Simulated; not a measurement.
# Hyperfine shifts in Li3MnPCO7 from spin-polarised DFT

How far does Mn shift the 7Li, 31P and 13C resonances of Li3MnPCO7 at 340 K?

Program: an electronic-structure code. Level of theory: DFT, PBEsol+U, plane-wave PAW, default files (PAW set soft_2), collinear spin, scalar-relativistic. Results are calculated unless marked as measured.

### 1. The structure

The cell holds 26 atoms: 2 Mn, 2 P, 14 O, 2 C and 6 Li. Its edges and angles: a = 5.195 Å, b = 6.720 Å, c = 8.781 Å, α = 79.6°, β = 88.4°, γ = 89.8°.

The cell is a computed entry of the Materials Project; it need not be the form that is stable at ambient conditions. The atoms were relaxed beforehand at this level of theory at fixed cell, with all moments parallel.

### 2. Saturated spin state

The hyperfine field is read from the state with all Mn moments parallel, which stands for the saturated paramagnet. A Hubbard U holds the open shell closer to the ion than the plain functional does, which changes how much spin reaches the ligands.

The input, input.yaml:

```yaml
crystal:
  lattice:
    - [5.194508, 0.0, 0.0]
    - [0.019642, 6.719945, 0.0]
    - [0.242614, 1.579357, 8.634493]
  atoms:
    - { symbol: Mn, position: [0.8574124429, 0.7479497099, 0.6258140887], spin: 5.0 }
    - { symbol: Mn, position: [0.1425875571, 0.2520502901, 0.3741859113], spin: 5.0 }
    - { symbol: P, position: [0.6541336107, 0.2477420504, 0.564462271] }
    - { symbol: P, position: [0.3458663893, 0.7522579496, 0.435537729] }
    - { symbol: O, position: [0.2342087453, 0.2880864788, 0.9105351477] }
    - { symbol: O, position: [0.0428524462, 0.8017211368, 0.888624344] }
    - { symbol: O, position: [0.6459916493, 0.7047186547, 0.8470586068] }
    - { symbol: O, position: [0.7423795777, 0.4175427036, 0.6512867103] }
    - { symbol: O, position: [0.8154596939, 0.0615816025, 0.6351273496] }
    - { symbol: O, position: [0.3609470506, 0.2044582698, 0.5889085861] }
    - { symbol: O, position: [0.2727015089, 0.6971554691, 0.6123604806] }
    - { symbol: O, position: [0.7272984911, 0.3028445309, 0.3876395194] }
    - { symbol: O, position: [0.6390529494, 0.7955417302, 0.4110914139] }
    - { symbol: O, position: [0.1845403061, 0.9384183975, 0.3648726504] }
    - { symbol: O, position: [0.2576204223, 0.5824572964, 0.3487132897] }
    - { symbol: O, position: [0.3540083507, 0.2952813453, 0.1529413932] }
    - { symbol: O, position: [0.9571475538, 0.1982788632, 0.111375656] }
    - { symbol: O, position: [0.7657912547, 0.7119135212, 0.0894648523] }
    - { symbol: C, position: [0.822993409, 0.7405031364, 0.944502117] }
    - { symbol: C, position: [0.177006591, 0.2594968636, 0.055497883] }
    - { symbol: Li, position: [0.4624742817, 0.4785101192, 0.7911787994] }
    - { symbol: Li, position: [0.3466676569, 0.8667901506, 0.7734096391] }
    - { symbol: Li, position: [0.0406997544, 0.223463925, 0.746634735] }
    - { symbol: Li, position: [0.9593002456, 0.776536075, 0.253365265] }
    - { symbol: Li, position: [0.6533323431, 0.1332098494, 0.2265903609] }
    - { symbol: Li, position: [0.5375257183, 0.5214898808, 0.2088212006] }
magnetization:
  spin_polarized: true
kpoints:
  mp_grid: { grid: [4, 3, 3] }
scf:
  lower_state_search: "off"
  occupations: { method: fermi_dirac, width: 0.02 }
hamiltonian:
  xc: pbesol
  hubbard: [{ species: Mn, l: d, u_eff: 3.9 }]
output:
  efg:
    contact_densities: true
    quadrupole_moments_barn: { Mn: 0.33, O: -0.02558, Li: -0.0401 }
  forces: false
  write_density: true
  write_potential: true
  elf: true
  volumetric_format: npy
```

The run is started by

```console
dft run input.yaml --threads 4 --pin off --max-ram 16384MiB --backend cpu --events-out ev --progress --plain --runs-dir out
```

Numbers of over 12 decimals in the logs are rounded to 6 here.

The log of the run:

```text
[a pick of lines, long numbers rounded; other set-up, energy and force rows are left out]
Functional definition: PBEsol
Crystal: 26 atoms, lattice volume = 301.403 Å³
Basis set: ecut = 420 eV, 5889 PW (Γ)
Symmetry: 2 space group operations
Magnetic group: BNS 2.4 (UNI 4), of the structure as read, at distance tolerance 6.7e-5 Å
k-points: 19 of 36
Functional: x = pbesol(κ = 0.804, μ = 0.123457), c = pbesol(β = 0.046)
SCF iter   1: F=—  HF=-18839.712706 eV  |F-HF|=—  |Δ(HF+E_count)|=         —  Δρ=3.39e-1 (↑9.94e-2 ↓3.39e-1)  dr2=8.12e2  dr2_m=4.86e1  M=1.361 μB ∫|m|=1.446 μB  β_m=0.30  ethr=3.10e-3  ⟨swp⟩=6.5  Hψ=17947  notcnv=0  defer=272
preconditioner: auto → Kerker (q_TF=auto, 2.429 Å⁻¹)  [metal: Δε(μ)=0.001 eV  Ē_g=15.428 eV  σ=0.020 eV  W_gap=0.01  n_scr=66 (ndim 8)  ℏωp=23.6 eV  f_vac=0.040  D(μ)=24.16/eV (n_scr^D=276)]
SCF iter   2: F=—  HF=-18807.514267 eV  |F-HF|=—  |Δ(HF+E_count)|=    3.22e1  Δρ=7.35e-2 (↑7.35e-2 ↓6.48e-2)  dr2=4.17e1  dr2_m=2.43e-1  M=10.000 μB ∫|m|=10.004 μB  β_m=0.30  ethr=3.10e-3  ⟨swp⟩=6.7  Hψ=12127  notcnv=0  defer=930
preconditioner: auto → Resta (q_TF=auto, 2.429 Å⁻¹)  ε∞=3.2  [insulator: Δε(μ)=2.869 eV  Ē_g=16.108 eV  σ=0.020 eV  W_gap=1.00  n_scr=66 (ndim 8)  ℏωp=23.6 eV  f_vac=0.027  D(μ)=0.00/eV (n_scr^D=0)  ε∞_Penn≈3.2]
SCF iter   3: F=—  HF=-18797.663671 eV  |F-HF|=—  |Δ(HF+E_count)|=    9.85e0  Δρ=3.71e-2 (↑3.51e-2 ↓3.71e-2)  dr2=1.21e1  dr2_m=6.96e-2  M=10.000 μB ∫|m|=10.005 μB  β_m=0.30  ethr=3.10e-3  ⟨swp⟩=5.1  Hψ=8497  notcnv=0  defer=840
SCF iter   4: F=—  HF=-18795.371413 eV  |F-HF|=—  |Δ(HF+E_count)|=    2.29e0  Δρ=2.16e-2 (↑1.67e-2 ↓2.16e-2)  dr2=3.40e0  dr2_m=1.18e-1  M=10.000 μB ∫|m|=10.005 μB  β_m=0.44  ethr=3.10e-3  ⟨swp⟩=3.6  Hψ=8178  notcnv=0  defer=821
SCF iter   5: F=—  HF=-18795.276185 eV  |F-HF|=—  |Δ(HF+E_count)|=   9.52e-2  Δρ=8.92e-3 (↑7.46e-3 ↓8.92e-3)  dr2=6.26e-1  dr2_m=4.59e-2  M=10.000 μB ∫|m|=10.014 μB  β_m=0.66  ethr=2.27e-3  ⟨swp⟩=3.2  Hψ=6966  notcnv=0  defer=819
SCF iter   6: F=—  HF=-18795.395284 eV  |F-HF|=—  |Δ(HF+E_count)|=   1.19e-1  Δρ=1.61e-3 (↑1.61e-3 ↓1.40e-3)  dr2=3.81e-2  dr2_m=2.13e-4  M=10.000 μB ∫|m|=10.017 μB  β_m=0.76  ethr=4.17e-4  ⟨swp⟩=4.3  Hψ=7239  notcnv=0  defer=819
SCF iter   7: F=—  HF=-18795.413551 eV  |F-HF|=—  |Δ(HF+E_count)|=   1.83e-2  Δρ=1.15e-3 (↑1.15e-3 ↓1.15e-3)  dr2=1.48e-2  dr2_m=1.30e-5  M=10.000 μB ∫|m|=10.015 μB  β_m=0.71  ethr=2.54e-5  ⟨swp⟩=4.2  Hψ=6818  notcnv=0  defer=819
SCF iter   8: F=—  HF=-18795.416719 eV  |F-HF|=—  |Δ(HF+E_count)|=   3.17e-3  Δρ=4.10e-4 (↑3.89e-4 ↓4.10e-4)  dr2=2.69e-3  dr2_m=7.69e-6  M=10.000 μB ∫|m|=10.015 μB  β_m=0.85  ethr=9.88e-6  ⟨swp⟩=3.2  Hψ=6179  notcnv=0  defer=820
SCF iter   9: F=—  HF=-18795.420004 eV  |F-HF|=—  |Δ(HF+E_count)|=   3.28e-3  Δρ=2.61e-4 (↑2.61e-4 ↓2.59e-4)  dr2=6.95e-4  dr2_m=3.67e-6  M=10.000 μB ∫|m|=10.015 μB  β_m=0.76  ethr=1.80e-6  ⟨swp⟩=3.4  Hψ=6771  notcnv=0  defer=820
SCF iter  10: F=—  HF=-18795.420320 eV  |F-HF|=—  |Δ(HF+E_count)|=   3.16e-4  Δρ=7.49e-5 (↑7.49e-5 ↓6.93e-5)  dr2=5.86e-5  dr2_m=3.64e-7  M=10.000 μB ∫|m|=10.015 μB  β_m=0.71  ethr=4.64e-7  ⟨swp⟩=2.6  Hψ=6033  notcnv=0  defer=819
SCF iter  11: F=—  HF=-18795.420333 eV  |F-HF|=—  |Δ(HF+E_count)|=   1.30e-5  Δρ=2.20e-5 (↑2.20e-5 ↓2.19e-5)  dr2=7.73e-6  dr2_m=8.16e-8  M=10.000 μB ∫|m|=10.015 μB  β_m=0.86  ethr=3.91e-8  ⟨swp⟩=2.3  Hψ=5895  notcnv=0  defer=819
SCF iter  12: F=—  HF=-18795.420356 eV  |F-HF|=—  |Δ(HF+E_count)|=   2.35e-5  Δρ=2.05e-5 (↑2.05e-5 ↓1.94e-5)  dr2=4.00e-6  dr2_m=1.16e-8  M=10.000 μB ∫|m|=10.015 μB  β_m=0.72  ethr=5.15e-9  ⟨swp⟩=2.8  Hψ=5866  notcnv=0  defer=819
SCF iter  13: F=—  HF=-18795.420358 eV  |F-HF|=—  |Δ(HF+E_count)|=   1.13e-6  Δρ=4.08e-6 (↑4.06e-6 ↓4.08e-6)  dr2=2.26e-7  dr2_m=1.10e-9  M=10.000 μB ∫|m|=10.015 μB  β_m=0.75  ethr=2.67e-9  ⟨swp⟩=2.1  Hψ=5577  notcnv=0  defer=819
SCF iter  14: F=-18795.420358 eV  HF=-18795.420358 eV  |F-HF|=2.66e-8  |Δ(HF+E_count)|=   3.38e-7  Δρ=2.59e-6 (↑2.59e-6 ↓1.24e-6)  dr2=3.06e-8  dr2_m=2.93e-9  M=10.000 μB ∫|m|=10.015 μB  ethr=6.67e-11  ⟨swp⟩=16.1  Hψ=23550  notcnv=0
SCF 1 converged in 14 iterations: F = -18795.420358 eV  dr2 = 3.06e-8
SCF converged after 14 iterations
Magnetization: 10.0000 μB (80.0000 up, 70.0000 down)
Absolute magnetization: 10.0149 μB (∫|ρ↑−ρ↓|, with the PAW one-centre terms)
Per-site moments (μB) at R_I (Å): [(4.202523, 0.880328), (4.202523, 0.880328), (0.0047647, 0.638447), (0.0047647, 0.638447), (0.00210754, 0.527771), (0.00870923, 0.523961), (0.014884, 0.546335), (0.015565, 0.642873), (0.023117, 0.638447), (0.014989, 0.640657), (0.015005, 0.646156), (0.015005, 0.646156), (0.014989, 0.640657), (0.023117, 0.638447), (0.015565, 0.642873), (0.014884, 0.546335), (0.00870923, 0.523961), (0.00210754, 0.527771), (0.00135954, 0.523961), (0.00135954, 0.523961), (0.00010412, 0.782604), (6.694126528272128e-5, 0.767514), (0.000277476, 0.780243), (0.000277476, 0.780243), (6.694126528264341e-5, 0.767514), (0.00010412, 0.782604)]
Free energy (F): -18795.420358 eV
Fermi energy:    5.516740 eV
--- PAW observables at the nuclei: V_zz in 10²¹ V/m², potentials from the cell's mean, atoms counted from 1 ---
  atom   1  Mn V_zz =    -1.314658   η = 0.3970   by run symmetry: allowed   C_q = -10.4901 MHz
[...]
atom   8  O  V_zz =    +8.913382   η = 0.0471   by run symmetry: allowed   C_q = -5.5131 MHz
            electrostatic potential = -618.474377 V   contact ρ = 2142.413806 e/Å³   contact ρ_s (e/Å³): all electrons +0.402979, valence +0.422532
  atom   9  O  V_zz =    +8.426728   η = 0.1828   by run symmetry: allowed   C_q = -5.2121 MHz
            electrostatic potential = -618.625077 V   contact ρ = 2142.595650 e/Å³   contact ρ_s (e/Å³): all electrons +0.464119, valence +0.498658
  atom  10  O  V_zz =    +8.370323   η = 0.3897   by run symmetry: allowed   C_q = -5.1772 MHz
            electrostatic potential = -618.330118 V   contact ρ = 2142.816076 e/Å³   contact ρ_s (e/Å³): all electrons +0.296990, valence +0.320426
  atom  11  O  V_zz =    +7.895720   η = 0.4967   by run symmetry: allowed   C_q = -4.8837 MHz
            electrostatic potential = -618.246512 V   contact ρ = 2142.669276 e/Å³   contact ρ_s (e/Å³): all electrons +0.243102, valence +0.268809
  atom  12  O  V_zz =    +7.895720   η = 0.4967   by run symmetry: allowed   C_q = -4.8837 MHz
            electrostatic potential = -618.246512 V   contact ρ = 2142.669276 e/Å³   contact ρ_s (e/Å³): all electrons +0.243102, valence +0.268809
  atom  13  O  V_zz =    +8.370323   η = 0.3897   by run symmetry: allowed   C_q = -5.1772 MHz
            electrostatic potential = -618.330118 V   contact ρ = 2142.816076 e/Å³   contact ρ_s (e/Å³): all electrons +0.296990, valence +0.320426
  atom  14  O  V_zz =    +8.426728   η = 0.1828   by run symmetry: allowed   C_q = -5.2121 MHz
            electrostatic potential = -618.625077 V   contact ρ = 2142.595650 e/Å³   contact ρ_s (e/Å³): all electrons +0.464119, valence +0.498658
  atom  15  O  V_zz =    +8.913382   η = 0.0471   by run symmetry: allowed   C_q = -5.5131 MHz
            electrostatic potential = -618.474377 V   contact ρ = 2142.413806 e/Å³   contact ρ_s (e/Å³): all electrons +0.402979, valence +0.422532
  atom  16  O  V_zz =   +12.180773   η = 0.4898   by run symmetry: allowed   C_q = -7.5341 MHz
            electrostatic potential = -618.243917 V   contact ρ = 2141.933916 e/Å³   contact ρ_s (e/Å³): all electrons +0.270445, valence +0.300217
  atom  17  O  V_zz =   -11.477161   η = 0.9577   by run symmetry: allowed   C_q = +7.0989 MHz
            electrostatic potential = -618.681996 V   contact ρ = 2142.368107 e/Å³   contact ρ_s (e/Å³): all electrons +0.105685, valence +0.125963
  atom  18  O  V_zz =   +11.843243   η = 0.9399   by run symmetry: allowed   C_q = -7.3253 MHz
            electrostatic potential = -618.556845 V   contact ρ = 2141.798948 e/Å³   contact ρ_s (e/Å³): all electrons +0.009736, valence +0.015180
  atom  19  C  V_zz =    +2.360245   η = 0.3766   by run symmetry: allowed
            electrostatic potential = -407.478696 V   contact ρ = 859.922741 e/Å³   contact ρ_s (e/Å³): all electrons +0.019294, valence +0.021895
  atom  20  C  V_zz =    +2.360245   η = 0.3766   by run symmetry: allowed
            electrostatic potential = -407.478696 V   contact ρ = 859.922741 e/Å³   contact ρ_s (e/Å³): all electrons +0.019294, valence +0.021895
  atom  21  Li V_zz =    -0.181382   η = 0.4681   by run symmetry: allowed   C_q = +0.1759 MHz
            electrostatic potential = -166.865245 V   contact ρ = 93.016460 e/Å³   contact ρ_s (e/Å³): all electrons +0.000494, valence +0.000482
  atom  22  Li V_zz =    +0.143060   η = 0.5244   by run symmetry: allowed   C_q = -0.1387 MHz
            electrostatic potential = -166.254337 V   contact ρ = 92.937812 e/Å³   contact ρ_s (e/Å³): all electrons -0.000853, valence -0.000907
  atom  23  Li V_zz =    -0.258437   η = 0.4089   by run symmetry: allowed   C_q = +0.2506 MHz
            electrostatic potential = -166.598693 V   contact ρ = 92.978441 e/Å³   contact ρ_s (e/Å³): all electrons +0.002089, valence +0.002096
  atom  24  Li V_zz =    -0.258437   η = 0.4089   by run symmetry: allowed   C_q = +0.2506 MHz
            electrostatic potential = -166.598693 V   contact ρ = 92.978441 e/Å³   contact ρ_s (e/Å³): all electrons +0.002089, valence +0.002096
  atom  25  Li V_zz =    +0.143060   η = 0.5244   by run symmetry: allowed   C_q = -0.1387 MHz
            electrostatic potential = -166.254337 V   contact ρ = 92.937812 e/Å³   contact ρ_s (e/Å³): all electrons -0.000853, valence -0.000907
  atom  26  Li V_zz =    -0.181382   η = 0.4681   by run symmetry: allowed   C_q = +0.1759 MHz
            electrostatic potential = -166.865245 V   contact ρ = 93.016460 e/Å³   contact ρ_s (e/Å³): all electrons +0.000494, valence +0.000482
--- Band table (eV; the first three rows and the last of 38) ---
  k-point 0 ↑: bands = ["-76.3095", "-76.3095", "-45.2180", "-45.2178", "-45.1910", "-45.1909", "-45.1564", "-45.1561", "-39.6558", "-39.6558", "-39.3425", "-39.3424", "-39.1163", "-39.1160", "-18.0978", "-18.0538", "-17.2172", "-17.0271", "-15.0832", "-15.0505", "-14.8783", "-14.8686", "-14.7220", "-14.6442", "-14.6356", "-14.5636", "-14.4306", "-14.3408", "-4.9542", "-4.5542", "-4.4519", "-4.2623", "-3.0392", "-2.8 [...]
  k-point 1 ↑: bands = ["-76.3095", "-76.3095", "-45.2180", "-45.2178", "-45.1910", "-45.1909", "-45.1564", "-45.1561", "-39.6558", "-39.6558", "-39.3425", "-39.3424", "-39.1163", "-39.1160", "-18.0962", "-18.0552", "-17.2183", "-17.0270", "-15.0732", "-15.0575", "-14.8810", "-14.8631", "-14.7273", "-14.6410", "-14.6355", "-14.5667", "-14.4318", "-14.3399", "-4.9158", "-4.5579", "-4.4510", "-4.3099", "-2.9841", "-2.9 [...]
  k-point 2 ↑: bands = ["-76.3095", "-76.3095", "-45.2180", "-45.2178", "-45.1910", "-45.1909", "-45.1564", "-45.1561", "-39.6558", "-39.6558", "-39.3425", "-39.3424", "-39.1163", "-39.1160", "-18.0871", "-18.0637", "-17.1674", "-17.0664", "-15.0756", "-15.0582", "-14.8800", "-14.8669", "-14.7142", "-14.6443", "-14.6282", "-14.5774", "-14.4254", "-14.3801", "-4.7819", "-4.5564", "-4.4103", "-4.2429", "-2.9957", "-2.8 [...]
  k-point 18 ↓: bands = ["-71.2988", "-71.2988", "-40.3055", "-40.3053", "-40.2669", "-40.2668", "-40.2174", "-40.2170", "-39.6556", "-39.6556", "-39.3419", "-39.3419", "-39.1160", "-39.1157", "-18.0535", "-18.0361", "-17.0665", "-16.9927", "-15.0553", "-15.0327", "-14.8808", "-14.8448", "-14.6701", "-14.6230", "-14.6031", "-14.5881", "-14.3297", "-14.3122", "-4.4398", "-4.3413", "-4.2581", "-4.2054", "-2.9171", "-2. [...]
Occupation matrices written to <dir>
```

It took 46 s on 4 threads of Arm Neoverse V1, shared host; peak memory 1.8 GiB; 3 min of CPU time.

The cell holds 10.00 μB on 2 Mn, so S = 2.50. The contact field is B = (2μ₀/3) μB ρ_s, 7.769 T for 1 e/Å³, and A_iso = γB/(2πS) sums over all ions. The valence part leaves out the polarisation of the shells that the files keep in the core (H has none; for Li and Na most or all inner electrons count as valence):

| site | atom | atoms in cell | links to Mn | field (T) | valence part (T) | A_iso (MHz) |
| --- | --- | --- | --- | --- | --- | --- |
| Li(1) | 21 | 2 | 2 Mn through links of 87 to 90° (2) and 121° (1) | 0.00384 | 0.00374 | 0.0254 |
| Li(2) | 22 | 2 | 2 Mn through links of 85 to 93° (2) and 97° (1) | -0.00663 | -0.00705 | -0.0439 |
| Li(3) | 23 | 2 | 3 Mn through links of 97° (1), 111° (1) and 126° (1) | 0.0162 | 0.0163 | 0.107 |
| P | 3 | 2 | 4 Mn through links of 105° (1), 114° (1) and 140 to 145° (2) | 2.45 | 2.39 | 16.9 |
| C | 19 | 2 | 1 Mn through links of 85° (1) and 103° (1) | 0.150 | 0.170 | 0.642 |
| O(1) | 5 | 2 | no Mn within 3.2 Å | 0.0756 | 0.118 | -0.175 |
| O(2) | 6 | 2 | bonded to 1 Mn at 2.61 Å | 0.821 | 0.979 | -1.90 |
| O(3) | 7 | 2 | bonded to 1 Mn at 2.18 Å | 2.10 | 2.33 | -4.85 |
| O(4) | 8 | 2 | bonded to 1 Mn at 2.27 Å | 3.13 | 3.28 | -7.23 |
| O(5) | 9 | 2 | bonded to 1 Mn at 2.13 Å | 3.61 | 3.87 | -8.33 |
| O(6) | 10 | 2 | bonded to 1 Mn at 2.20 Å | 2.31 | 2.49 | -5.33 |
| O(7) | 11 | 2 | bonded to 1 Mn at 2.19 Å | 1.89 | 2.09 | -4.36 |

Spin density in the ac plane at fractional y = 0.223, with atoms of Mn and P and O and Li within 0.2 Å of it.

Ten even steps from '_' (0.0 e/Å³) to '@' (5.1 e/Å³), each cell a mean:
```
____________________________
____________________________
____________________________
____________________________
____________________________
____________________________
____________________________
____________________________
____________________________
____________________________
____________________________
____________________________
__..::..____________________
..**@@--____________________
..##@@--____________________
__::::..____________________
____________________________
____________________________
____________________________
____________________________
____________________________
____________________________
____________________________
```
Columns run along a (5.2 Å), rows up along c (8.8 Å). Atoms in or near the plane, at fractional coordinates: Mn at (0.14, 0.37), P at (0.65, 0.56), O at (0.36, 0.59), O at (0.96, 0.11), Li at (0.04, 0.75).

(Continued in part 2 of 2.)

[Logs are printed without paths, hosts, clocks, repeated set-up lines and the standing remarks that a program may print on its own settings, such as how far it seeks lower states.]

[Hosts, paths, dates, database ids (printed as entryN), source tags and the programs' standing remarks are cut or masked in the printed files.]
